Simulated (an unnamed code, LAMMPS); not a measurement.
# Relaxing glassy 57SiO2-27Al2O3-16BaO (mol %) (149 atoms)

How does glassy 57SiO2-27Al2O3-16BaO (mol %) (149 atoms) relax, and what do bonds, charges and levels look like afterwards?

Program: the unnamed code. Level of theory: Kohn-Sham DFT, revPBE, PAW (set soft_2), plane waves. Results are calculated unless marked as measured.

### 1. The structure

The cell holds 149 atoms: 25 Si, 24 Al, 7 Ba and 93 O. Its edges and angles: a = 12.007 Å, b = 12.007 Å, c = 12.007 Å, α = 90.0°, β = 90.0°, γ = 90.0°. 149 atoms (25 Si, 24 Al, 7 Ba, 93 O) placed at random at 3.64 g/cm³, melted at 4000 K for 10 ps at fixed volume with the Morse and Coulomb pair potential with partial charges (Pedone, Malavasi, Menziani, Cormack and Segre, J. Phys. Chem. B 110, 11780 (2006)). Quenched from 4000 K to 300 K at 25 K/ps and fixed volume, held 5 ps.

Limits known from the start: The quench rate of 25 K/ps far exceeds what a furnace or splat quench reaches, so expect more defects and frozen-in strain than in a real sample. The starting topology of bonds comes from the classical model. The Brillouin zone is sampled at Γ only, in a cell whose shortest periodic width is 12 Å. The levels lack spin–orbit coupling, which is large for the heavy elements here.

### 2. The classical run that made the cell

A classical potential supplies the starting structure, since it reaches far longer times than DFT.

This step: classical MD, Morse and Coulomb pair potential with partial charges (Pedone, Malavasi, Menziani, Cormack and Segre, J. Phys. Chem. B 110, 11780 (2006)) (LAMMPS 22 Jul 2025 - Update 4).

File in.lmp:

```
# melt-quench of Si25Al24Ba7O93
units metal
atom_style charge
boundary p p p
region box block 0 12.0072 0 12.0072 0 12.0072
create_box 4 box
mass 1 28.0850   # Si
mass 2 26.9815   # Al
mass 3 137.3270   # Ba
mass 4 15.9990   # O
create_atoms 1 random 25 254758 NULL overlap 1.5 maxtry 2000
create_atoms 2 random 24 254765 NULL overlap 1.5 maxtry 2000
create_atoms 3 random 7 254772 NULL overlap 1.5 maxtry 2000
create_atoms 4 random 93 254779 NULL overlap 1.5 maxtry 2000
pair_style hybrid/overlay pedone 5.5 coul/long 8.0
pair_coeff * * coul/long
pair_coeff 1 4 pedone 0.340554 2.006700 2.100000 1   # Si-O
pair_coeff 2 4 pedone 0.361581 1.900442 2.164818 0.9   # Al-O
pair_coeff 3 4 pedone 0.065011 1.547596 3.393410 5   # Ba-O
pair_coeff 4 4 pedone 0.042395 1.379316 3.618701 22   # O-O
set type 1 charge 2.4
set type 2 charge 1.8
set type 3 charge 1.2
set type 4 charge -1.2
kspace_style pppm 1.0e-4
neigh_modify delay 0 every 1 check yes
thermo_style custom step time temp pe press density
thermo_modify norm yes
timestep 0.002
thermo 100
min_style cg
minimize 1e-4 1e-4 200 2000
reset_timestep 0
velocity all create 4000 254759 mom yes dist gaussian
# [... 11 lines left out ...]
fix md all nvt temp 4000 300 0.2
run 74000 post no
unfix md
thermo 1250
fix md all nvt temp 300 300 0.2
run 2500 post no
unfix md
write_dump all custom glass.dump id type xs ys zs modify sort id
```

Started as:

```console
> lmp -in in.lmp -log none -nocite
```

Numbers of over 12 decimals in the logs are rounded to 6 here.

What it wrote:

```text
LAMMPS (22 Jul 2025 - Update 4)
Created orthogonal box = (0 0 0) to (12.0072 12.0072 12.0072)
Created 25 atoms
Created 24 atoms
Created 7 atoms
Created 93 atoms
PPPM initialization ...
  G vector (1/distance) = 0.39376572
  grid = 15 15 15
  estimated relative force accuracy = 3.521981e-05
   Step          Time           Temp          PotEng         Press         Density
         0   0              0              1.8281007      1154051.5      3.6440058
        97   0.194          0             -14.831966      63278.955      3.6440058
Minimization stats:
  Stopping criterion = energy tolerance
  Energy initial, next-to-last, final =
       1.8281007309202   -14.830632126953  -14.8319663807948
  Force two-norm initial, final = 469.69972 2.5789985
  Iterations, force evaluations = 97 108
   Step          Time           Temp          PotEng         Press         Density
         0   0              4000          -14.831966      110493.98      3.6440058
       500   1              1905.4722     -14.678595      63698.705      3.6440058
      1000   2              1958.5193     -14.667206      100367.63      3.6440058
   Step          Time           Temp          PotEng         Press         Density
      1000   2              1958.5193     -14.667206      100367.63      3.6440058
      1666   3.332          3906.0468     -14.256065      142934.71      3.6440058
      2499   4.998          4162.0256     -14.438606      88299.789      3.6440058
      3332   6.664          4515.0099     -14.40867       117716.01      3.6440058
      4165   8.33           3581.3691     -14.423882      111965.07      3.6440058
      4998   9.996          3667.9183     -14.352394      132476.74      3.6440058
      5831   11.662         4444.2103     -14.435911      106012.47      3.6440058
[... 1 line left out ...]
   Step          Time           Temp          PotEng         Press         Density
[... 11 lines left out ...]
     80000   160            338.50366     -15.016916      12128.642      3.6440058
   Step          Time           Temp          PotEng         Press         Density
     80000   160            338.50366     -15.016916      12128.642      3.6440058
     81250   162.5          307.02818     -15.018262     -3267.4272      3.6440058
     82500   165            302.52281     -15.020411      8637.3753      3.6440058
```

### 3. Single point at the start

The forces at the start show how far the geometry lies from a minimum of this functional.

File input.yaml:

```yaml
crystal:
  lattice:
    - [12.0072, 0.0, 0.0]
    - [0.0, 12.0072, 0.0]
    - [0.0, 0.0, 12.0072]
  atoms:
    - { symbol: Si, position: [0.04882, 0.80666, 0.22624] }
    - { symbol: Si, position: [0.26195, 0.82256, 0.97553] }
    - { symbol: Si, position: [0.18472, 0.24004, 0.98944] }
    - { symbol: Si, position: [0.00648, 0.24399, 0.59896] }
    - { symbol: Si, position: [0.44299, 0.63779, 0.47737] }
    - { symbol: Si, position: [0.7457, 0.20818, 0.56818] }
    - { symbol: Si, position: [0.52083, 0.53539, 0.70311] }
    - { symbol: Si, position: [0.63372, 0.19282, 0.08613] }
    - { symbol: Si, position: [0.18587, 0.48154, 0.04716] }
    - { symbol: Si, position: [0.31019, 0.34351, 0.50274] }
    - { symbol: Si, position: [0.07826, 0.83196, 0.64194] }
    - { symbol: Si, position: [0.7008, 0.80686, 0.0263] }
    - { symbol: Si, position: [0.37141, 0.96176, 0.28953] }
    - { symbol: Si, position: [0.12197, 0.06804, 0.7469] }
    - { symbol: Si, position: [0.77353, 0.17199, 0.84957] }
    - { symbol: Si, position: [0.10763, 0.25531, 0.34839] }
    - { symbol: Si, position: [0.01768, 0.76367, 0.96897] }
    - { symbol: Si, position: [0.17845, 0.01882, 0.12328] }
    - { symbol: Si, position: [0.72612, 0.29812, 0.31431] }
    - { symbol: Si, position: [0.68166, 0.86853, 0.77832] }
    - { symbol: Si, position: [0.6156, 0.95695, 0.208] }
    - { symbol: Si, position: [0.53872, 0.02064, 0.63068] }
    - { symbol: Si, position: [0.69937, 0.46757, 0.93509] }
    - { symbol: Si, position: [0.94962, 0.55792, 0.50695] }
    - { symbol: Si, position: [0.93878, 0.00393, 0.92371] }
    - { symbol: Al, position: [0.72062, 0.6909, 0.66232] }
    - { symbol: Al, position: [0.16132, 0.45759, 0.67855] }
    - { symbol: Al, position: [0.70723, 0.55933, 0.44495] }
    - { symbol: Al, position: [0.42406, 0.28425, 0.9448] }
    - { symbol: Al, position: [0.98087, 0.35772, 0.80736] }
    - { symbol: Al, position: [0.54746, 0.49641, 0.12773] }
    - { symbol: Al, position: [0.33703, 0.49458, 0.83723] }
    [... 111 atom lines left out ...]
    - { symbol: O, position: [0.60054, 0.06814, 0.11655] }
    - { symbol: O, position: [0.54227, 0.2555, 0.34651] }
    - { symbol: O, position: [0.0491, 0.26571, 0.47206] }
    - { symbol: O, position: [0.87448, 0.25878, 0.59784] }
    - { symbol: O, position: [0.13209, 0.74784, 0.3119] }
    - { symbol: O, position: [0.46012, 0.22637, 0.80206] }
kpoints:
  mp_grid: { grid: [1, 1, 1] }
hamiltonian:
  xc: revpbe
scf:
  occupations: { method: gaussian, width: 0.05 }
output:
  forces: true
```

Started as:

```console
> dft run input.yaml --threads 4 --pin off --max-ram 8192MiB --backend cpu --events-out ev --progress --plain --runs-dir out
```

What it wrote:

```text
Engine: dft, aarch64-unknown-linux-gnu
Pseudopotentials: kind: paw
Pseudopotential: Si, paw, valence charge 4, recommended cutoff 420 eV (normal), Si.paw
Pseudopotential: Al, paw, valence charge 3, recommended cutoff 420 eV (normal), Al.paw
Pseudopotential: Ba, paw, valence charge 10, recommended cutoff 420 eV (normal), Ba.paw
Pseudopotential: O, paw, valence charge 6, recommended cutoff 420 eV (normal), O.paw
[... 5 lines on functional and potentials left out ...]
Crystal: 149 atoms, lattice volume = 1731.112 Å³
Basis set: ecut = 420 eV, 33833 PW (Γ), exchange–correlation on 162×162×162 points (8 copies of the dense FFT grid, shifted against one another)
Bands: 549, of which v1, the nominal top of the filled ones, is band 400 counted from 1 (399 counted from 0)
Symmetry: 1 space group operations
Space group: P1 (ITA 1), of the structure as read, at distance tolerance 1.2e-4 Å
k-points: 1
[... 13 lines on functional and potentials left out ...]
Initial density: superposition of atomic densities (neutral atoms: chi_scale 0, normalization atom), corrected by the library's trained network
Initial wavefunctions: pseudopotential atomic-orbital guess
Functional: x = revpbe(κ = 1.245, μ = 0.219515), c = pbe(β = 0.066725)
SCF iter   1: F=—  HF=-123651.029960 eV  |F-HF|=—  |Δ(HF+E_count)|=         —  Δρ=3.99e-3  dr2=2.84e-1  ethr=1.77e-3  ⟨swp⟩=7.0  Hψ=2665  notcnv=0  defer=122
preconditioner: auto → Resta (q_TF=auto, 2.399 Å⁻¹)  ε∞=3.6  [insulator: Δε(μ)=3.753 eV  Ē_g=15.530 eV  σ=0.050 eV  W_gap=1.00  n_scr=436 (ndim 8)  ℏωp=25.0 eV  f_vac=0.031  D(μ)=0.00/eV (n_scr^D=0)  ε∞_Penn≈3.6]
SCF iter   2: F=—  HF=-123650.971196 eV  |F-HF|=—  |Δ(HF+E_count)|=   5.88e-2  Δρ=2.06e-3  dr2=4.50e-2  ethr=3.55e-5  ⟨swp⟩=2.0  Hψ=941  notcnv=0  defer=129
SCF iter   3: F=—  HF=-123650.978879 eV  |F-HF|=—  |Δ(HF+E_count)|=   7.68e-3  Δρ=8.99e-4  dr2=1.38e-2  ethr=5.63e-6  ⟨swp⟩=2.0  Hψ=705  notcnv=0  defer=44
automatic band count: iteration 3 solves 464 bands in place of 549: the levels show a gap, and the empty bands left out lie too high to hold charge; the band table lists the bands solved (type scf.n_extra_bands for more)
SCF iter   4: F=—  HF=-123650.982832 eV  |F-HF|=—  |Δ(HF+E_count)|=   3.95e-3  Δρ=2.98e-4  dr2=1.41e-3  ethr=1.72e-6  ⟨swp⟩=2.0  Hψ=747  notcnv=0  defer=44
SCF iter   5: F=—  HF=-123650.983110 eV  |F-HF|=—  |Δ(HF+E_count)|=   2.77e-4  Δρ=1.19e-4  dr2=2.42e-4  ethr=1.77e-7  ⟨swp⟩=3.0  Hψ=748  notcnv=0  defer=44
SCF iter   6: F=—  HF=-123650.983384 eV  |F-HF|=—  |Δ(HF+E_count)|=   2.74e-4  Δρ=4.74e-5  dr2=3.84e-5  ethr=3.03e-8  ⟨swp⟩=3.0  Hψ=748  notcnv=0  defer=44
SCF iter   7: F=—  HF=-123650.987881 eV  |F-HF|=—  |Δ(HF+E_count)|=   4.50e-3  Δρ=2.21e-5  dr2=7.28e-6  ethr=4.80e-9  ⟨swp⟩=3.0  Hψ=811  notcnv=0  defer=44
SCF iter   8: F=—  HF=-123650.987887 eV  |F-HF|=—  |Δ(HF+E_count)|=   5.55e-6  Δρ=7.17e-6  dr2=8.94e-7  ethr=9.09e-10  ⟨swp⟩=2.0  Hψ=747  notcnv=0  defer=44
SCF iter   9: F=—  HF=-123650.987888 eV  |F-HF|=—  |Δ(HF+E_count)|=   1.78e-6  Δρ=4.91e-6  dr2=3.22e-7  ethr=1.12e-10  ⟨swp⟩=3.0  Hψ=805  notcnv=0  defer=44
SCF iter  10: F=-123650.987889 eV  HF=-123650.987889 eV  |F-HF|=2.78e-8  |Δ(HF+E_count)|=   3.93e-8  Δρ=1.19e-6  dr2=2.24e-8  ethr=1.25e-11  ⟨swp⟩=3.0  Hψ=1666  notcnv=0
SCF 1 converged in 10 iterations: F = -123650.987889 eV  dr2 = 2.24e-8
  greatest PAW one-centre occupation: 0.955 electrons in one spin orbital (limit 2), on the Ba atom at site 52 (counted from 0), in its partial waves of l = 0
SCF converged after 10 iterations
Free energy (F): -123650.987889 eV
Harris-Foulkes:  -123650.987889 eV  (|F-HF|=2.78e-8)
Internal energy: -123650.987889 eV  (E = F + TS)
E sigma→0 (E₀):  -123650.987889 eV
Fermi energy:    8.480350 eV
--- Per-component energies (eV) ---
  E_band       = -1216.338413
  E_kinetic    = 19652.261870
  E_local      = -41889.963272  (includes V_loc(G=0)·N_el)
  E_nonlocal   = 5638.866584
  E_hartree    = 15458.356366
  E_xc         = -10541.540904
  E_vxc        = -11761.565396  (∫ρ·V_xc dr)
  E_paw        = -75644.812210  (= ΣΔE_a)
  E_vpaw       = -3772.882071  (= ΣTr[D̂ρ^β])
  E_aug_tail   = 0.235406  (compensation charges beyond the density's cutoff)
  E_ewald      = -36321.887830
  E_core_change = -2.503899  (= ΣΔE_core)
  E_smearing   = -0.000000  (= −TS)
  E_closure    = -0.000000  (closes the sum)
  Σ components = -123650.987889   (vs F -123650.987889, Δ=0.00e0)
--- Forces (eV/Å), atoms counted from 1 ---
  atom   1  Si     2.63134793     1.05713004    -1.85252280
  atom   2  Si    -2.02766116     1.22399293     3.79195476
  atom   3  Si    -1.36707373    -0.82821684     0.92842577
  atom   4  Si    -0.85264534    -2.90419281    -3.07730756
  atom   5  Si     0.40538757    -0.54760904    -0.85003663
  atom   6  Si     1.21585853    -1.60567216     1.90739443
  atom   7  Si     1.30043986    -2.23485965     2.65514658
  atom   8  Si     0.59082657     0.00228124    -0.48403314
  atom   9  Si    -1.72795247    -0.52224980    -0.83766357
  atom  10  Si    -0.53793888    -2.83057298    -1.24956715
  atom  11  Si     1.24128394     1.37569512     1.55143149
  atom  12  Si    -1.12063744    -1.07472283     2.09257882
  atom  13  Si     4.01613329     1.46870320    -1.03819918
  atom  14  Si    -2.25630851    -1.14442009    -0.55683016
[...]
atom 148  O      0.84152521    -1.33317466     0.44047681
  atom 149  O     -0.29379143    -0.81105054     0.77364811
  max |Σ_I F_I| component: 1.31e-4 eV/Å
```

The job ended after 33 s (4 threads of Arm Neoverse V2, shared host; peak memory 2.7 GiB; 1.8 min of CPU time).

Read from the output:

```yaml
free_energy: -123650.9879 eV
free_energy_per_atom: -829.8724 eV/atom
scf_cycles: 10
r_m_s_force_component: 1.353 eV/Å
longest_force: 5.133 eV/Å
fermi_energy: 8.48 eV
```

The r.m.s. force component of 1.4 eV/Å sets the starting point.

Neighbours are counted within 2.02 Å (O-Si), 2.27 Å (O-Al), 3.48 Å (O-Ba).

Length of the force by element and coordination:

```csv
element,coordination,atoms,mean length of the force (eV/Å),spread,least,most
Al,all,24,2.02,0.771,0.816,4.05
Al,4,14,2.27,0.732,1.42,4.05
Al,5,9,1.78,0.658,0.985,2.90
Al,6,1,0.816,0,0.816,0.816
Ba,all,7,0.821,0.356,0.533,1.49
Ba,8,1,0.545,0,0.545,0.545
Ba,9,1,1.18,0,1.18,1.18
Ba,10,3,0.653,0.163,0.533,0.884
Ba,11,2,1.03,0.463,0.566,1.49
O,all,93,1.97,1.02,0.217,5.13
O,2,25,1.80,0.764,0.704,3.68
O,3,47,2.12,1.08,0.217,5.13
O,4,20,1.89,1.07,0.450,4.58
O,5,1,0.666,0,0.666,0.666
Si,all,25,2.84,1.28,0.618,4.97
```

(Part 1 of 3 ends here.)

[Logs are printed without paths, hosts, clocks, repeated set-up lines and the standing remarks that a program may print on its own settings, such as how far it seeks lower states.]

[Hosts, paths, dates, database ids (printed as entryN), source tags and the programs' standing remarks are cut or masked in the printed files.]
